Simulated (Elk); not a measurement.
# GaP: what the settings do to the optical spectrum

Aim: to see which settings the spectrum of GaP depends on, and what each costs.

Program: Elk 11.2.3 (patched build). Level of theory: DFT, PBE, all-electron APW+lo, Dirac cores, scalar-relativistic bands, independent-particle optical response without local fields. Results are calculated unless marked as measured.

## (1) The starting structure

The structure is cubic, space group F-43m (No. 216). The conventional cell has a = 5.451 Å, b = 5.451 Å, c = 5.451 Å, α = 90.00°, β = 90.00°, γ = 90.00°. Nearest to Ga lie 4 P at 2.36 Å. P has 4 Ga at 2.36 Å nearest. Farther neighbours are not listed.

## (2) Ground state

First the ground state: is it a metal or has it a gap?

This step: DFT, PBE, all-electron APW+lo, Dirac cores, scalar-relativistic bands, ground state (Elk 11.2.3 (patched build)).

The input, elk.in:

```
tasks
  0
  120

xctype
  20

nempty
  12

lorbcnd
  .true.

rgkmax
  7.0

swidth
  0.0018375

maxscl
  100

epsengy
  1e-05

sppath
  './'

avec
  0.000000000000 5.149976121136 5.149976121136
  5.149976121136 0.000000000000 5.149976121136
  5.149976121136 5.149976121136 0.000000000000

atoms
  2
  'Ga.in'
  1
  0.000000000000 0.000000000000 0.000000000000   0.000 0.000 0.000
  'P.in'
  1
  0.750000000000 0.750000000000 0.750000000000   0.000 0.000 0.000

ngridk
  11 11 11
```

On the command line:

```console
$ OMP_NUM_THREADS=4 elk
```

Numbers of over 12 decimals in the logs are rounded to 6 here.

The program printed:

```text
┌─────────────────────────┐
│ Elk code version 11.2.3 │
└─────────────────────────┘

All units are atomic (Hartree, Bohr, etc.)

┌─────────────────────────────────────────────────┐
│ Ground-state run starting from atomic densities │
└─────────────────────────────────────────────────┘

Lattice vectors :
   0.000000000       5.149976121       5.149976121
   5.149976121       0.000000000       5.149976121
   5.149976121       5.149976121       0.000000000

Reciprocal lattice vectors :
 -0.6100208195      0.6100208195      0.6100208195
[...]
species : 1 (Ga)
   atom 1                    :    29.56812017     (  0.1275369973E-02)
  species : 2 (P)
   atom 1                    :    13.13877175     (  0.5346255235E-03)
 total in muffin-tins        :    42.70689192
 total calculated charge     :    45.99807482
 total charge                :    46.00000000
 error                       :   0.1925180255E-02

┌──────────────────────────────┐
│ Self-consistent loop stopped │
└──────────────────────────────┘

Warning : core states of species 1 leak from the muffin-tin :   0.1275369973E-02

Warning : core states of species 2 leak from the muffin-tin :   0.5346255235E-03

Wrote STATE.OUT
[key lines of the parts left out:]
total energy                :     -2286.2499305091
```

The job ended after 14 s (4 threads of Intel Xeon Platinum 8488C (Sapphire Rapids), shared host; peak memory 0.13 GiB; 49 s of CPU time).

Read-outs, printed or worked out from the files:

```
total energy           : -2286 Ha
Fermi energy           : 5.705 eV
DOS at the Fermi level : 4.29e-8 states/eV/cell
gap on the k-mesh      : 1.612 eV
direct gap on the mesh : 1.822 eV
```

There is a gap, 1.61 eV on this mesh (points off the mesh can give less), so no carriers' term is needed.

## (3) Independent particles

The spectrum is a sum over vertical transitions between filled and empty bands at the fixed density, so many empty bands are needed.

This step: DFT, PBE, all-electron APW+lo, Dirac cores, scalar-relativistic bands, independent-particle optical response without local fields (Elk 11.2.3 (patched build)).

Changes to elk.in since step 2:

```diff
@@ -1,4 +1,6 @@
 tasks
-  0
-  120
+  121
+
+optcomp
+  1 1
 
@@ -17,9 +19,7 @@
 swidth
-  0.0018375
+  0.0055124
 
-maxscl
-  100
-
-epsengy
-  1e-05
+wplot
+  400 100 0
+  0.0 0.51449
```

On the command line:

```console
$ OMP_NUM_THREADS=4 elk
```

The program printed:

```text
┌─────────────────────────────────┐
│ Elk code version 11.2.3 started │
└─────────────────────────────────┘

Info(readinput): the functional depends on the density's gradient
 muffin-tin radial points multiplied by    2.00000
 (not where nrmtscf is given)

┌────────────────────┐
│ Current task : 121 │
└────────────────────┘
Info(checkmt): changed muffin-tin radius of species 1 (Ga) from   2.4000 to   2.3009
Info(checkmt): changed muffin-tin radius of species 2 (P) from   2.2000 to   2.1091

Info(dielectric):
 dielectric tensor written to EPSILON_ij.OUT
 optical conductivity written to SIGMA_ij.OUT
 for components
  i = 1, j = 1

┌──────────────────┐
│ Elk code stopped │
└──────────────────┘
```

Wall time 1.4 s (4 threads); peak memory 0.04 GiB.

Numbers from this step:

```
electronic dielectric constant ε∞, mean over x, y and z (by symmetry where fewer were run) : 10.90
main peak of Im epsilon, first axis                                                        : 4.424 eV
```

The Im ε, E ∥ x has structure finer than the step of the table below, so its rows give means over 0.25 eV, whole bins alone (the curve runs from 0 to 14.0 eV). Peaks (eV: height): 4.410: 30.8, 5.250: 19.8.

Values under the direct gap are tails of Lorentzian lines. Im ε, E ∥ x against photon energy; means over each step:

```tsv
photon energy (eV)	Im ε, E ∥ x
0.25	0.0478
0.50	0.0992
0.75	0.159
1.00	0.236
1.25	0.348
1.50	0.570
1.75	1.19
2.00	1.34
2.25	2.15
2.50	4.88
2.75	9.59
3.00	8.85
3.25	9.86
3.50	11.4
3.75	14.3
4.00	15.9
4.25	25.0
4.50	26.2
4.75	13.5
5.00	14.5
5.25	18.7
5.50	14.1
5.75	11.3
6.00	8.13
6.25	6.35
6.50	6.35
6.75	5.89
7.00	5.12
7.25	4.75
7.50	3.62
7.75	3.08
8.00	2.84
8.25	2.94
8.50	2.33
8.75	2.24
9.00	1.85
9.25	1.92
9.50	2.06
9.75	1.67
10.00	1.35
10.25	1.16
10.50	1.27
10.75	1.17
11.00	0.971
11.25	0.706
11.50	0.771
11.75	0.781
12.00	0.700
12.25	0.621
12.50	0.505
12.75	0.493
13.00	0.519
13.25	0.451
13.50	0.377
13.75	0.387
```

## (4) Scissors of 0.25 eV

The gap is opened by hand; the transitions move up and the static response falls.

Changes to elk.in since step 3:

```diff
@@ -25,2 +25,5 @@
 
+scissor
+  0.009187
+
 sppath
```

On the command line:

```console
$ OMP_NUM_THREADS=4 elk
```

The program printed:

```text
┌─────────────────────────────────┐
│ Elk code version 11.2.3 started │
└─────────────────────────────────┘

Info(readinput): the functional depends on the density's gradient
 muffin-tin radial points multiplied by    2.00000
 (not where nrmtscf is given)

┌────────────────────┐
│ Current task : 121 │
└────────────────────┘
Info(checkmt): changed muffin-tin radius of species 1 (Ga) from   2.4000 to   2.3009
Info(checkmt): changed muffin-tin radius of species 2 (P) from   2.2000 to   2.1091

Info(dielectric):
 dielectric tensor written to EPSILON_ij.OUT
 optical conductivity written to SIGMA_ij.OUT
 for components
  i = 1, j = 1

┌──────────────────┐
│ Elk code stopped │
└──────────────────┘
```

The job ended after 1.4 s (4 threads; peak memory 0.04 GiB; 5.4 s of CPU time).

Numbers from this step:

* electronic dielectric constant ε∞, mean over x, y and z (by symmetry where fewer were run): 10.35
* main peak of Im epsilon, first axis: 4.675 eV

The Im ε has structure finer than the step of the table below, so its rows give means over 0.5 eV, whole bins alone (the curve runs from 0 to 14.0 eV). Peaks (eV: height): base run 4.41: 30.8, 5.25: 19.8; scissors of 0.25 eV 4.69: 30.8, 5.49: 19.8.

The runs together. Im ε against photon energy; means over each step:

```tsv
photon energy (eV)	base run	scissors of 0.25 eV
0.5	0.100	0.0804
1.0	0.240	0.184
1.5	0.628	0.376
2.0	1.45	1.11
2.5	5.09	2.49
3.0	9.58	8.54
3.5	11.8	9.69
4.0	17.2	13.9
4.5	23.6	24.2
5.0	15.1	15.8
5.5	14.6	17.0
6.0	8.46	11.2
6.5	6.27	6.56
7.0	5.24	5.82
7.5	3.75	4.56
8.0	2.90	3.12
8.5	2.45	2.80
9.0	1.94	2.15
9.5	1.97	1.94
10.0	1.35	1.70
10.5	1.23	1.22
11.0	0.957	1.17
11.5	0.759	0.753
12.0	0.702	0.772
12.5	0.517	0.613
13.0	0.502	0.507
13.5	0.393	0.447
```

ε∞ goes from 10.9 to 10.3 and the main peak goes from 4.42 to 4.67 eV, at about the same cost with the bands' step included (this step alone took 1.4 s, against 1.4 s).

## (5) Scissors of 0.5 eV

Changes to elk.in since step 4:

```diff
@@ -26,3 +26,3 @@
 scissor
-  0.009187
+  0.018375
```

On the command line:

```console
$ OMP_NUM_THREADS=4 elk
```

The program printed:

```text
┌─────────────────────────────────┐
│ Elk code version 11.2.3 started │
└─────────────────────────────────┘

Info(readinput): the functional depends on the density's gradient
 muffin-tin radial points multiplied by    2.00000
 (not where nrmtscf is given)

┌────────────────────┐
│ Current task : 121 │
└────────────────────┘
Info(checkmt): changed muffin-tin radius of species 1 (Ga) from   2.4000 to   2.3009
Info(checkmt): changed muffin-tin radius of species 2 (P) from   2.2000 to   2.1091

Info(dielectric):
 dielectric tensor written to EPSILON_ij.OUT
 optical conductivity written to SIGMA_ij.OUT
 for components
  i = 1, j = 1

┌──────────────────┐
│ Elk code stopped │
└──────────────────┘
```

Wall time 1.4 s (4 threads); peak memory 0.04 GiB.

Read-outs, printed or worked out from the files:

| Item | Value |
| --- | --- |
| electronic dielectric constant ε∞, mean over x, y and z (by symmetry where fewer were run) | 9.857 |
| main peak of Im epsilon, first axis | 4.924 eV |

The Im ε has structure finer than the step of the table below, so its rows give means over 0.5 eV, whole bins alone (the curve runs from 0 to 14.0 eV). Peaks (eV: height): base run 4.41: 30.8, 5.25: 19.8; scissors of 0.5 eV 4.93: 30.8, 5.74: 19.8.

The runs together. Im ε against photon energy; means over each step:

```tsv
photon energy (eV)	base run	scissors of 0.5 eV
0.5	0.100	0.0658
1.0	0.240	0.147
1.5	0.628	0.274
2.0	1.45	0.655
2.5	5.09	1.47
3.0	9.58	5.10
3.5	11.8	9.59
4.0	17.2	11.8
4.5	23.6	17.2
5.0	15.1	23.6
5.5	14.6	15.1
6.0	8.46	14.6
6.5	6.27	8.47
7.0	5.24	6.27
7.5	3.75	5.25
8.0	2.90	3.76
8.5	2.45	2.91
9.0	1.94	2.45
9.5	1.97	1.94
10.0	1.35	1.97
10.5	1.23	1.35
11.0	0.957	1.23
11.5	0.759	0.959
12.0	0.702	0.761
12.5	0.517	0.702
13.0	0.502	0.518
13.5	0.393	0.503
```

ε∞ goes from 10.9 to 9.86 and the main peak goes from 4.42 to 4.92 eV, at about the same cost with the bands' step included (this step alone took 1.4 s, against 1.4 s).

## (6) Scissors of 0.75 eV

A scissors shift moves all empty bands up rigidly, as a cheap stand-in for the quasiparticle correction.

Changes to elk.in since step 5:

```diff
@@ -26,3 +26,3 @@
 scissor
-  0.018375
+  0.027562
```

On the command line:

```console
$ OMP_NUM_THREADS=4 elk
```

The program printed:

```text
┌─────────────────────────────────┐
│ Elk code version 11.2.3 started │
└─────────────────────────────────┘

Info(readinput): the functional depends on the density's gradient
 muffin-tin radial points multiplied by    2.00000
 (not where nrmtscf is given)

┌────────────────────┐
│ Current task : 121 │
└────────────────────┘
Info(checkmt): changed muffin-tin radius of species 1 (Ga) from   2.4000 to   2.3009
Info(checkmt): changed muffin-tin radius of species 2 (P) from   2.2000 to   2.1091

Info(dielectric):
 dielectric tensor written to EPSILON_ij.OUT
 optical conductivity written to SIGMA_ij.OUT
 for components
  i = 1, j = 1

┌──────────────────┐
│ Elk code stopped │
└──────────────────┘
```

Elapsed: 1.4 s, on 4 threads; peak memory 0.04 GiB.

Read-outs, printed or worked out from the files:

```
electronic dielectric constant ε∞, mean over x, y and z (by symmetry where fewer were run) : 9.420
main peak of Im epsilon, first axis                                                        : 5.173 eV
```

The Im ε has structure finer than the step of the table below, so its rows give means over 0.25 eV, whole bins alone (the curve runs from 0 to 14.0 eV). Peaks (eV: height): base run 4.410: 30.8, 5.250: 19.8; scissors of 0.75 eV 5.180: 30.9, 5.985: 19.8.

The runs together. Im ε against photon energy; means over each step:

```tsv
photon energy (eV)	base run	scissors of 0.75 eV
0.25	0.0478	0.0267
0.50	0.0992	0.0545
0.75	0.159	0.0847
1.00	0.236	0.119
1.25	0.348	0.160
1.50	0.570	0.211
1.75	1.19	0.281
2.00	1.34	0.387
2.25	2.15	0.604
2.50	4.88	1.23
2.75	9.59	1.37
3.00	8.85	2.18
3.25	9.86	4.91
3.50	11.4	9.59
3.75	14.3	8.88
4.00	15.9	9.88
4.25	25.0	11.5
4.50	26.2	14.3
4.75	13.5	15.9
5.00	14.5	25.0
5.25	18.7	26.1
5.50	14.1	13.6
5.75	11.3	14.5
6.00	8.13	18.7
6.25	6.35	14.1
6.50	6.35	11.3
6.75	5.89	8.14
7.00	5.12	6.36
7.25	4.75	6.36
7.50	3.62	5.89
7.75	3.08	5.13
8.00	2.84	4.76
8.25	2.94	3.62
8.50	2.33	3.08
8.75	2.24	2.85
9.00	1.85	2.94
9.25	1.92	2.34
9.50	2.06	2.24
9.75	1.67	1.85
10.00	1.35	1.92
10.25	1.16	2.06
10.50	1.27	1.68
10.75	1.17	1.35
11.00	0.971	1.17
11.25	0.706	1.27
11.50	0.771	1.17
11.75	0.781	0.974
12.00	0.700	0.709
12.25	0.621	0.773
12.50	0.505	0.783
12.75	0.493	0.702
13.00	0.519	0.623
13.25	0.451	0.507
13.50	0.377	0.495
13.75	0.387	0.521
```

ε∞ goes from 10.9 to 9.42 and the main peak goes from 4.42 to 5.17 eV, at about the same cost with the bands' step included (this step alone took 1.4 s, against 1.4 s).

## (7) Scissors of 1 eV

Changes to elk.in since step 6:

```diff
@@ -26,3 +26,3 @@
 scissor
-  0.027562
+  0.036749
```

On the command line:

```console
$ OMP_NUM_THREADS=4 elk
```

The program printed:

```text
┌─────────────────────────────────┐
│ Elk code version 11.2.3 started │
└─────────────────────────────────┘

Info(readinput): the functional depends on the density's gradient
 muffin-tin radial points multiplied by    2.00000
 (not where nrmtscf is given)

┌────────────────────┐
│ Current task : 121 │
└────────────────────┘
Info(checkmt): changed muffin-tin radius of species 1 (Ga) from   2.4000 to   2.3009
Info(checkmt): changed muffin-tin radius of species 2 (P) from   2.2000 to   2.1091

Info(dielectric):
 dielectric tensor written to EPSILON_ij.OUT
 optical conductivity written to SIGMA_ij.OUT
 for components
  i = 1, j = 1

┌──────────────────┐
│ Elk code stopped │
└──────────────────┘
```

Run time: 1.4 s. Hardware: 4 threads; peak memory 0.04 GiB; 5.4 s of CPU time.

Numbers from this step:

```
electronic dielectric constant ε∞, mean over x, y and z (by symmetry where fewer were run) : 9.027
main peak of Im epsilon, first axis                                                        : 5.423 eV
```

The Im ε has structure finer than the step of the table below, so its rows give means over 0.25 eV, whole bins alone (the curve runs from 0 to 14.0 eV). Peaks (eV: height): base run 4.410: 30.8, 5.250: 19.8; scissors of 1 eV 5.425: 30.9, 6.265: 19.8.

The runs together. The Im ε by photon energy; means over each step:

```tsv
photon energy (eV)	base run	scissors of 1 eV
0.25	0.0478	0.0226
0.50	0.0992	0.0460
0.75	0.159	0.0712
1.00	0.236	0.0993
1.25	0.348	0.132
1.50	0.570	0.171
1.75	1.19	0.221
2.00	1.34	0.290
2.25	2.15	0.395
2.50	4.88	0.611
2.75	9.59	1.23
3.00	8.85	1.38
3.25	9.86	2.18
3.50	11.4	4.91
3.75	14.3	9.60
4.00	15.9	8.88
4.25	25.0	9.89
4.50	26.2	11.5
4.75	13.5	14.3
5.00	14.5	15.9
5.25	18.7	25.0
5.50	14.1	26.1
5.75	11.3	13.6
6.00	8.13	14.5
6.25	6.35	18.7
6.50	6.35	14.1
6.75	5.89	11.3
7.00	5.12	8.14
7.25	4.75	6.36
7.50	3.62	6.36
7.75	3.08	5.90
8.00	2.84	5.13
8.25	2.94	4.76
8.50	2.33	3.63
8.75	2.24	3.08
9.00	1.85	2.85
9.25	1.92	2.94
9.50	2.06	2.34
9.75	1.67	2.24
10.00	1.35	1.85
10.25	1.16	1.92
10.50	1.27	2.06
10.75	1.17	1.68
11.00	0.971	1.35
11.25	0.706	1.17
11.50	0.771	1.27
11.75	0.781	1.17
12.00	0.700	0.974
12.25	0.621	0.709
12.50	0.505	0.774
12.75	0.493	0.784
13.00	0.519	0.703
13.25	0.451	0.623
13.50	0.377	0.508
13.75	0.387	0.495
```

ε∞ goes from 10.9 to 9.03 and the main peak goes from 4.42 to 5.42 eV, at about the same cost with the bands' step included (this step alone took 1.4 s, against 1.4 s).

## (8) Scissors of 1.5 eV

Changes to elk.in since step 7:

```diff
@@ -26,3 +26,3 @@
 scissor
-  0.036749
+  0.055124
```

On the command line:

```console
$ OMP_NUM_THREADS=4 elk
```

The program printed:

```text
┌─────────────────────────────────┐
│ Elk code version 11.2.3 started │
└─────────────────────────────────┘

Info(readinput): the functional depends on the density's gradient
 muffin-tin radial points multiplied by    2.00000
 (not where nrmtscf is given)

┌────────────────────┐
│ Current task : 121 │
└────────────────────┘
Info(checkmt): changed muffin-tin radius of species 1 (Ga) from   2.4000 to   2.3009
Info(checkmt): changed muffin-tin radius of species 2 (P) from   2.2000 to   2.1091

Info(dielectric):
 dielectric tensor written to EPSILON_ij.OUT
 optical conductivity written to SIGMA_ij.OUT
 for components
  i = 1, j = 1

┌──────────────────┐
│ Elk code stopped │
└──────────────────┘
```

Wall time 1.4 s (4 threads); peak memory 0.04 GiB; 5.4 s of CPU time.

This step gave:

- electronic dielectric constant ε∞, mean over x, y and z (by symmetry where fewer were run): 8.348
- main peak of Im epsilon, first axis: 5.923 eV

The Im ε has structure finer than the step of the table below, so its rows give means over 0.5 eV, whole bins alone (the curve runs from 0 to 14.0 eV). Peaks (eV: height): base run 4.41: 30.8, 5.25: 19.8; scissors of 1.5 eV 5.91: 30.9, 6.75: 19.8.

The runs together. Im ε against photon energy; means over each step:

```tsv
photon energy (eV)	base run	scissors of 1.5 eV
0.5	0.100	0.0341
1.0	0.240	0.0722
1.5	0.628	0.120
2.0	1.45	0.189
2.5	5.09	0.307
3.0	9.58	0.681
3.5	11.8	1.49
4.0	17.2	5.13
4.5	23.6	9.61
5.0	15.1	11.8
5.5	14.6	17.2
6.0	8.46	23.6
6.5	6.27	15.1
7.0	5.24	14.6
7.5	3.75	8.47
8.0	2.90	6.28
8.5	2.45	5.25
9.0	1.94	3.76
9.5	1.97	2.91
10.0	1.35	2.45
10.5	1.23	1.95
11.0	0.957	1.97
11.5	0.759	1.35
12.0	0.702	1.23
12.5	0.517	0.961
13.0	0.502	0.762
13.5	0.393	0.705
```

ε∞ goes from 10.9 to 8.35 and the main peak goes from 4.42 to 5.92 eV, at about the same cost with the bands' step included (this step alone took 1.4 s, against 1.4 s).

## (9) Scissors of 2 eV

Changes to elk.in since step 8:

```diff
@@ -26,3 +26,3 @@
 scissor
-  0.055124
+  0.073499
```

On the command line:

```console
$ OMP_NUM_THREADS=4 elk
```

The program printed:

```text
┌─────────────────────────────────┐
│ Elk code version 11.2.3 started │
└─────────────────────────────────┘

Info(readinput): the functional depends on the density's gradient
 muffin-tin radial points multiplied by    2.00000
 (not where nrmtscf is given)

┌────────────────────┐
│ Current task : 121 │
└────────────────────┘
Info(checkmt): changed muffin-tin radius of species 1 (Ga) from   2.4000 to   2.3009
Info(checkmt): changed muffin-tin radius of species 2 (P) from   2.2000 to   2.1091

Info(dielectric):
 dielectric tensor written to EPSILON_ij.OUT
 optical conductivity written to SIGMA_ij.OUT
 for components
  i = 1, j = 1

┌──────────────────┐
│ Elk code stopped │
└──────────────────┘
```

Run time: 1.4 s. Hardware: 4 threads; peak memory 0.04 GiB.

This step gave:

| Item | Value |
| --- | --- |
| electronic dielectric constant ε∞, mean over x, y and z (by symmetry where fewer were run) | 7.780 |
| main peak of Im epsilon, first axis | 6.425 eV |

The Im ε has structure finer than the step of the table below, so its rows give means over 0.25 eV, whole bins alone (the curve runs from 0 to 14.0 eV). Peaks (eV: height): base run 4.410: 30.8, 5.250: 19.8; scissors of 2 eV 6.440: 30.8, 7.245: 19.8.

The runs together. Im ε against photon energy; means over each step:

```tsv
photon energy (eV)	base run	scissors of 2 eV
0.25	0.0478	0.0128
0.50	0.0992	0.0258
0.75	0.159	0.0395
1.00	0.236	0.0542
1.25	0.348	0.0702
1.50	0.570	0.0881
1.75	1.19	0.109
2.00	1.34	0.133
2.25	2.15	0.162
2.50	4.88	0.198
2.75	9.59	0.246
3.00	8.85	0.312
3.25	9.86	0.415
3.50	11.4	0.631
3.75	14.3	1.25
4.00	15.9	1.39
4.25	25.0	2.19
4.50	26.2	4.93
4.75	13.5	9.62
5.00	14.5	8.89
5.25	18.7	9.89
5.50	14.1	11.5
5.75	11.3	14.3
6.00	8.13	15.9
6.25	6.35	25.1
6.50	6.35	26.2
6.75	5.89	13.6
7.00	5.12	14.5
7.25	4.75	18.7
7.50	3.62	14.1
7.75	3.08	11.3
8.00	2.84	8.14
8.25	2.94	6.37
8.50	2.33	6.36
8.75	2.24	5.90
9.00	1.85	5.13
9.25	1.92	4.76
9.50	2.06	3.63
9.75	1.67	3.08
10.00	1.35	2.85
10.25	1.16	2.94
10.50	1.27	2.34
10.75	1.17	2.25
11.00	0.971	1.86
11.25	0.706	1.93
11.50	0.771	2.06
11.75	0.781	1.68
12.00	0.700	1.35
12.25	0.621	1.17
12.50	0.505	1.27
12.75	0.493	1.17
13.00	0.519	0.977
13.25	0.451	0.711
13.50	0.377	0.776
13.75	0.387	0.785
```

ε∞ goes from 10.9 to 7.78 and the main peak goes from 4.42 to 6.42 eV, at about the same cost with the bands' step included (this step alone took 1.4 s, against 1.4 s).

(Continued in part 2 of 2.)

[Machine, clock and banner lines and Python warnings are left out of the logs.]

[Logs are printed without paths, hosts, clocks, repeated set-up lines and the standing remarks that a program may print on its own settings, such as how far it seeks lower states.]

[Hosts, paths, dates, database ids (printed as entryN), source tags and the programs' standing remarks are cut or masked in the printed files.]
